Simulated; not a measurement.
# Optical spectrum of KTaO3, level by level, part 2 of 2

How far do the settings move the optical read-outs of KTaO3?

DFT, PBE, plane-wave PAW, default files, scalar-relativistic, independent-particle optical response without local fields.

So far, electronic dielectric constant ε∞, mean over x, y and z (by symmetry where fewer were run): step 2 (spectrum) 5.46.

In doubt: masses and optical values from hybrid runs of this build are listed as unsure, which bears on optical spectra.

## Step 6: Functional r2SCAN

The geometry of step 2 again, with the functional and the cutoff changed.

One rung up from the GGA: a meta-GGA.

This step: DFT, r2SCAN, plane-wave PAW, default files, scalar-relativistic, independent-particle optical response without local fields.

input.yaml reads:

```yaml
crystal:
  lattice:
    - [3.9883, 0.0, 0.0]
    - [0.0, 3.9883, 0.0]
    - [0.0, 0.0, 3.9883]
  atoms:
    - { symbol: Ta, position: [0.0, 0.0, 0.0] }
    - { symbol: K, position: [0.5, 0.5, 0.5] }
    - { symbol: O, position: [0.0, 0.0, 0.5] }
    - { symbol: O, position: [0.0, 0.5, 0.0] }
    - { symbol: O, position: [0.5, 0.0, 0.0] }
kpoints:
  mp_grid: { grid: [6, 6, 6] }
scf:
  occupations: { method: fixed }
hamiltonian:
  xc: r2scan
  pseudopotentials: { kind: paw }
output:
  optics:
    e_range: [0, 20]
    de: 0.05
    sigma: 0.1
    nscf_kmesh: { grid: [6, 6, 6] }
    bands: { spectra_wanted_up_to: 20 }
```

Total energies of two functionals don't compare. The cutoff isn't typed and follows the default for these files.

Launch:

```bash
dft run input.yaml --threads 4 --pin off --max-ram 8192MiB --backend cpu --events-out ev --progress --plain --runs-dir out
```

Numbers of over 12 decimals in the logs are rounded to 6 here.

What it wrote:

```text
[...]
Crystal: 5 atoms, lattice volume = 63.440 Å³
Basis set: ecut = 500 eV, 1575 PW (Γ), exchange–correlation on 120×120×120 points (64 copies of the dense FFT grid, shifted against one another)
Bands: 25, of which v1, the nominal top of the filled ones, is band 20 counted from 1 (19 counted from 0)
[...]
k-points: 20 of 216
[...]
SCF 1 converged in 9 iterations: F = -13199.385813 eV  dr2 = 2.93e-12
[...]
SCF converged after 9 iterations
Free energy (F): -13199.385813 eV
[...]
Fermi energy:    8.399205 eV
[...]
(head of the table of spectra)
# eps_inf(xx yy zz) = 4.898140 4.898140 4.898140
# eps_inf_bands = all
# eps_inf_summed_bands(xx yy zz) = 4.834817 4.834817 4.834817
# eps_inf_completed(xx yy zz) = 4.898140 4.898140 4.898140
# k_sum = mesh_cells
# eps2_relative_error = 0.0022
# eps_inf_relative_error = 0.0040
# f_sum_n_eff(xx yy zz) = 29.280814 29.280814 29.280814 of n_electrons = 40.000000
# f_sum_n_eff_momentum_only(xx yy zz) = 24.909661 24.909661 24.909661
# n_bands = 54
# n_bands_set_by = photon_energy
# valid_up_to_ev = 31.758222
# evaluated_top_ev = 105.700000
# all_electron_strengths = true
# band_completion = completed
# lanczos_steps = 7
# wanted_up_to_ev = 20.000000
# change_inside_cells = 0.0011 (estimated)
```

Run time: 9.1 s. Hardware: 4 threads of Intel Xeon Platinum 8488C (Sapphire Rapids), shared host; peak memory 0.92 GiB.

Read-outs, printed or worked out from the files:

* electronic dielectric constant ε∞, mean over x, y and z (by symmetry where fewer were run): 4.898
* absorption onset, first axis (α over 10⁴ cm⁻¹, or the direct gap if that lies higher): 3.268 eV
* main peak of Im epsilon, first axis: 6.530 eV
* centre of weight of the strongest loss peak in the window: 7.145 eV
* photocurrent from vertical transitions in a film 500 nm thick on a perfect mirror (two passes), AM1.5G, no front reflection, all carriers collected: 0.8589 mA/cm²
* least direct gap on the mesh: 3.268 eV
* spectra valid up to: 31.76 eV
* program's estimate of the k-sum error in Im epsilon: 0.22 %
* electrons in the f-sum: 29.28

The runs together. The Im ε by photon energy; read off at these points:

| photon energy (eV) | base run | functional r2SCAN |
| --- | --- | --- |
| 2.0 | 0 | 0 |
| 3.0 | 1.19 | 1.2e-5 |
| 4.0 | 4.86 | 4.21 |
| 5.0 | 5.47 | 4.64 |
| 6.0 | 6.57 | 5.11 |
| 6.6 | 1.16 | 6.28 |
| 7.0 | 0.254 | 1.29 |
| 8.0 | 2.33 | 1.13 |
| 9.0 | 3.70 | 2.30 |
| 9.4 | 5.83 | 2.83 |
| 10.0 | 5.13 | 5.04 |
| 11.0 | 2.59 | 3.83 |
| 12.0 | 2.15 | 2.13 |
| 13.0 | 2.18 | 2.23 |
| 13.3 | 2.57 | 1.86 |
| 14.0 | 1.82 | 2.27 |
| 15.0 | 1.13 | 1.39 |
| 16.0 | 1.13 | 1.03 |
| 16.6 | 1.72 | 1.00 |
| 17.0 | 1.32 | 1.06 |
| 18.0 | 1.16 | 1.26 |
| 19.0 | 1.13 | 1.14 |
| 20.0 | 2.17 | 1.16 |

ε∞ goes from 5.46 to 4.90, the least direct gap goes from 2.83 to 3.27 eV, the onset goes from 2.83 to 3.27 eV and the main peak goes from 6.10 to 6.53 eV, at 1.4 times the base run's time.

## Step 7: Static response with local fields, r2SCAN

Perturbation theory gives the static response with local fields and the functional's kernel, and it needs no empty bands.

This step: DFT, r2SCAN, plane-wave PAW, default files, scalar-relativistic, static field response by perturbation theory with local fields.

input.yaml: that of step 6 with these lines changed.

```diff
@@ -18,8 +18,2 @@
   pseudopotentials: { kind: paw }
-output:
-  optics:
-    e_range: [0, 20]
-    de: 0.05
-    sigma: 0.1
-    nscf_kmesh: { grid: [6, 6, 6] }
-    bands: { spectra_wanted_up_to: 20 }
+dielectric: {}
```

What it wrote:

```text
[...]
Crystal: 5 atoms, lattice volume = 63.440 Å³
Basis set: ecut = 500 eV, 1575 PW (Γ), exchange–correlation on 120×120×120 points (64 copies of the dense FFT grid, shifted against one another)
Bands: 25, of which v1, the nominal top of the filled ones, is band 20 counted from 1 (19 counted from 0)
[...]
k-points: 40 of 216 (irreducible under 8 space group operations, time reversal used)
[...]
SCF 1 converged in 9 iterations: F = -13199.385813 eV  dr2 = 2.85e-12
[...]
DFPT response loops at Γ: preconditioner auto → none (the input reference at scf.mixing.eps_inf says where Resta's filter doesn't serve); β = 0.50; Broyden in place of MSR1
[...]
Bands: 21, of which v1, the nominal top of the filled ones, is band 20 counted from 1 (19 counted from 0)
k-points: 20 of 512
[...]
SCF 1 converged in 4 iterations: F = -13199.374378 eV  dr2 = 3.13e-9
[...]
SCF converged after 9 iterations
Free energy (F): -13199.385813 eV
[...]
Fermi energy:    8.399204 eV
[...]
ε∞ (high-frequency dielectric tensor):
[...]
solved inside a basis spanned on kpoints, on 8×8×8 k-points, its susceptibility summed on 10×10×10: ε∞ is read to err by 1.5e-2, Z* by 3.4e-2 e (field_mesh: kpoints solves on kpoints); Z* is corrected for what the basis lacks
```

It took 19 s on 4 threads; peak memory 0.96 GiB.

Numbers from this step:

```
electronic dielectric constant ε∞, mean over x, y and z (by symmetry where fewer were run) : 4.909
```

ε∞ with local fields:

```
4.91 0.00 0.00
0.00 4.91 0.00
0.00 0.00 4.91
```

Diagonal elements. Born, by row:

| atom | Z*xx (e) | Z*yy (e) | Z*zz (e) |
| --- | --- | --- | --- |
| Ta1 | 8.551 | 8.551 | 8.551 |
| K2 | 1.134 | 1.134 | 1.134 |
| O3 | -1.651 | -1.651 | -6.383 |
| O4 | -1.651 | -6.383 | -1.651 |
| O5 | -6.383 | -1.651 | -1.651 |

The ε∞ with local fields is isotropic, 4.91.

## Step 8: Runs side by side

Missteps, static runs and runs along another axis are left out of this table.

Times are for 4 threads of Intel Xeon Platinum 8488C (Sapphire Rapids), shared host. Results by setting:

| no. | run | electronic dielectric constant ε∞, mean over x, y and z (by symmetry where fewer were run) | least direct gap on the mesh (eV) | centre of weight of the strongest loss peak in the window (eV) | time | memory (GiB) |
| --- | --- | --- | --- | --- | --- | --- |
| 1 | spectrum | 5.461 | 2.832 | 6.725 | 6.5 s | 0.78 |
| 2 | base functional on a coarse mesh, 5×5×5 (k not converged) | 5.442 | 2.816 | 6.734 | 1.5 s | 0.37 |
| 3 | hybrid HSE06 (k not converged) | 4.067 | 4.223 | 8.392 | 2.3 min | 1.2 |
| 4 | functional LDA | 5.691 | 2.688 | 6.656 | 6.4 s | 0.79 |
| 5 | functional r2SCAN | 4.898 | 3.268 | 7.145 | 9.1 s | 0.92 |

## Step 9: Results

- electronic dielectric constant ε∞, mean over x, y and z (by symmetry where fewer were run) (independent particles): 5.46
- absorption onset, first axis (α over 10⁴ cm⁻¹, or the direct gap if that lies higher): 2.83 eV
- main peak of Im epsilon, first axis: 6.10 eV
- centre of weight of the strongest loss peak in the window, first axis: 6.72 eV
- photocurrent from vertical transitions in a film 500 nm thick on a perfect mirror (two passes), AM1.5G, no front reflection, all carriers collected: 2.77 mA/cm²
- electronic dielectric constant ε∞, mean over x, y and z (by symmetry where fewer were run) (static response with local fields, r2SCAN): 4.91

In words: ε∞ moves most in “hybrid HSE06, against base functional on a coarse mesh, 5×5×5” (-25 %), “functional r2SCAN” (-10 %) and “functional LDA” (+4 %). Absorption passes 10⁴ cm⁻¹ from the direct gap on, 2.83 eV, inside the visible range. Across the runs of step 8 the electronic dielectric constant ε∞, mean over x, y and z (by symmetry where fewer were run) runs from 4.07 (hybrid HSE06 (k not converged)) to 5.69 (functional LDA), while the wall time spans a factor of 93. In the base spectrum excitons and phonon-assisted transitions are missing, and so are local fields; PBE gaps are as a rule too small, which pulls the onset down and ε∞ up. In the base run ε includes the program's bounded estimate of what the bands above those summed add. Spin-orbit coupling is left out although heavy atoms are present.

[Logs are printed without paths, hosts, clocks, repeated set-up lines and the standing remarks that a program may print on its own settings, such as how far it seeks lower states.]

[Hosts, paths, dates, database ids (printed as entryN), source tags and the programs' standing remarks are cut or masked in the printed files.]
